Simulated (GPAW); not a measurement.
# Local fields in the dielectric function of LiF (Griceite), part 2 of 2

Aim: the dielectric function of LiF (Griceite), with and without local fields.

GPAW 26.7.0; PBE and many-body steps on it, plane waves.

So far. Step 3 (RPA response): The static value is 1.93. Step 4 (ALDA response): The static value is 1.97.

## (6) RPA response, scissors (10×10×10 mesh, 21 bands, screening to 50 eV, broadening 0.2 eV)

Level of this step: linear response, RPA, on PBE, plane waves, PAW (GPAW).

run.py reads:

```python
import json
import numpy as np
from gpaw.mpi import world
from gpaw.response.df import DielectricFunction

df = DielectricFunction('full.gpw',
    ecut=50,
    nbands=21,
    eta=0.2,
    frequencies={'type': 'nonlinear', 'domega0': 0.05, 'omega2': 10.0},
    intraband=False,
    eshift=0.5,
    txt='df.txt')
res = {'optical': {}, 'eels': []}
for d in 'x':
    y0, y = df.get_dielectric_function(direction=d, xc='RPA', filename=None)
    res['optical'][d] = [y0.real, y0.imag, y.real, y.imag]
res['w'] = df.get_frequencies()
for q_c in []:
    res['eels'].append(df.get_eels_spectrum(q_c=q_c, xc='RPA', filename=None))

if world.rank == 0:
    with open('result.json', 'w') as f:
        json.dump(res, f, default=lambda x: x.tolist())
```

Command:

```sh
> mpirun -n 4 gpaw python run.py
```

Numbers of over 12 decimals in the logs are rounded to 6 here.

What it wrote:

```text
Using integrator: PointIntegrator
NonLinearFrequencyDescriptor(from 0.000 to 85.992 eV, 378 points)
Nonperiodic BCs:  [False False False]
Using integrator: PointIntegrator
NonLinearFrequencyDescriptor(from 0.000 to 85.992 eV, 378 points)
Nonperiodic BCs:  [False False False]

Calculating chi0 body with:
    Ground state adapter containing:
    Number of spins: 1
    Number of kpoints: 1000
    Number of irreducible kpoints: 47
    Number of completely occupied states: 4
    Number of partially occupied states: 4
    Occupied states memory: 0.35595703125 M / cpu

[...]
Ground state adapter containing:
    Number of spins: 1
    Number of kpoints: 1000
    Number of irreducible kpoints: 47
    Number of completely occupied states: 4
    Number of partially occupied states: 4
    Occupied states memory: 0.35595703125 M / cpu

    Linear response parametrization:
    Number of frequency points: 378
    Planewave cutoff: 50.0
    Number of bands: 21
    Number of planewaves: 15
    Broadening (eta): 0.2
Integrating chi0 head and wings.

Symmetries of q_c:
    Direct symmetries (Uq -> q): 48
    Indirect symmetries (TUq -> q): 0
In total 48 allowed symmetries.

  [... matrices ...]
47 groups of equivalent kpoints. 95.3% reduction.

Integral kind: spectral function wings
```

The job ended after 2.8 s (4 MPI ranks of Arm Neoverse V2, shared host; peak memory 0.56 GiB; 11 s of CPU time).

Numbers from this step:

```
ε at zero frequency           : 1.907
the same without local fields : 1.985
```

The static value is 1.91.

The ε₂ has structure finer than the step of the table below, so its rows give means over 1 eV, whole bins alone (the curve runs from 0 to 39.8 eV). Peaks (eV: height): xx, no local fields 12.0: 2.46, 17.6: 2.21, 20.2: 3.18; xx, local fields 12.0: 2.39, 17.6: 1.72, 22.2: 2.72.

RPA, broadening 0.2 eV. ε₂ against photon energy; means over each step:

```csv
photon energy (eV),"xx, no local fields","xx, local fields"
1,0.00163,0.00152
2,0.00338,0.00315
3,0.00539,0.00503
4,0.00786,0.00736
5,0.0111,0.0105
6,0.0159,0.0150
7,0.0237,0.0226
8,0.0395,0.0380
9,0.0999,0.0984
10,0.526,0.530
11,1.30,1.29
12,2.15,2.10
13,1.69,1.62
14,1.22,1.13
15,0.810,0.723
16,0.665,0.540
17,1.26,0.943
18,1.63,1.38
19,1.34,0.967
20,2.70,1.64
21,2.59,1.93
22,1.86,2.32
23,0.595,1.13
24,0.338,0.383
25,0.324,0.319
26,0.352,0.334
27,0.329,0.304
28,0.324,0.299
29,0.308,0.278
30,0.302,0.272
31,0.308,0.278
32,0.291,0.266
33,0.265,0.235
34,0.286,0.256
35,0.211,0.192
36,0.293,0.228
37,0.346,0.236
38,0.448,0.280
39,0.498,0.376
```

## (7) RPA response, no empty band (10×10×10 mesh, 4 bands, screening to 30 eV, broadening 0.2 eV)

run.py, as its differences from that of step 6:

```diff
@@ -6,4 +6,4 @@
 df = DielectricFunction('full.gpw',
-    ecut=50,
-    nbands=21,
+    ecut=30,
+    nbands=4,
     eta=0.2,
@@ -11,3 +11,2 @@
     intraband=False,
-    eshift=0.5,
     txt='df.txt')
```

Command:

```sh
> mpirun -n 4 gpaw python run.py
```

What it wrote:

```text
Using integrator: PointIntegrator
NonLinearFrequencyDescriptor(from 0.000 to 20.039 eV, 220 points)
Nonperiodic BCs:  [False False False]
Using integrator: PointIntegrator
NonLinearFrequencyDescriptor(from 0.000 to 20.039 eV, 220 points)
Nonperiodic BCs:  [False False False]

Calculating chi0 body with:
    Ground state adapter containing:
    Number of spins: 1
    Number of kpoints: 1000
    Number of irreducible kpoints: 47
    Number of completely occupied states: 4
    Number of partially occupied states: 4
    Occupied states memory: 0.35595703125 M / cpu

[...]
Ground state adapter containing:
    Number of spins: 1
    Number of kpoints: 1000
    Number of irreducible kpoints: 47
    Number of completely occupied states: 4
    Number of partially occupied states: 4
    Occupied states memory: 0.35595703125 M / cpu

    Linear response parametrization:
    Number of frequency points: 220
    Planewave cutoff: 30.0
    Number of bands: 4
    Number of planewaves: 9
    Broadening (eta): 0.2
Integrating chi0 head and wings.

Symmetries of q_c:
    Direct symmetries (Uq -> q): 48
    Indirect symmetries (TUq -> q): 0
In total 48 allowed symmetries.

  [... matrices ...]
47 groups of equivalent kpoints. 95.3% reduction.

Integral kind: spectral function wings
```

Run time: 2.6 s. Hardware: 4 MPI ranks; peak memory 0.53 GiB; 9.8 s of CPU time.

Numbers from this step:

```
ε at zero frequency           : 1
the same without local fields : 1
```

The run ended normally, though the input holds a fault or crude settings.

The fault put into this input: no empty band.

## (8) The runs together

Times are wall times on 4 MPI ranks of Arm Neoverse V2, shared host, good to a factor of about two.

```csv
run,ε(0),without local fields,time
RPA response,1.93,2.02,5.8 s
ALDA response,1.97,2.02,3.3 s
"RPA response, fewer bands (10×10×10 mesh, 9 bands, screening to 50 eV, broadening 0.2 eV)",1.87,1.90,2.6 s
"RPA response, scissors (10×10×10 mesh, 21 bands, screening to 50 eV, broadening 0.2 eV)",1.91,1.99,2.8 s
```

## (9) Outcome

* RPA response: ε(0) 1.93
* ALDA response: ε(0) 1.97
* RPA response, fewer bands (10×10×10 mesh, 9 bands, screening to 50 eV, broadening 0.2 eV): ε(0) 1.87
* RPA response, scissors (10×10×10 mesh, 21 bands, screening to 50 eV, broadening 0.2 eV): ε(0) 1.91

What this shows: In the optical limit the electronic ε(0) is 1.93, against 2.02 without local fields. ALDA response: ε(0) = 1.97. RPA response, fewer bands (10×10×10 mesh, 9 bands, screening to 50 eV, broadening 0.2 eV): ε(0) = 1.87. RPA response, scissors (10×10×10 mesh, 21 bands, screening to 50 eV, broadening 0.2 eV): ε(0) = 1.91. ε(0) converges slowly with a Γ-centred mesh, and this one is not shown settled. Unless a shift is named, the levels are those of the density functional, and only a kernel with a long-range part can bind an exciton.

[Paths, hosts, dates, memory and timing lines, banners, echoed tables and standing remarks are left out of the program output.]

[Logs are printed without paths, hosts, clocks, repeated set-up lines and the standing remarks that a program may print on its own settings, such as how far it seeks lower states.]

[Runs of the session that timed out or met a known fault of the program may be left out.]

[Hosts, paths, dates, database ids (printed as entryN), source tags and the programs' standing remarks are cut or masked in the printed files.]
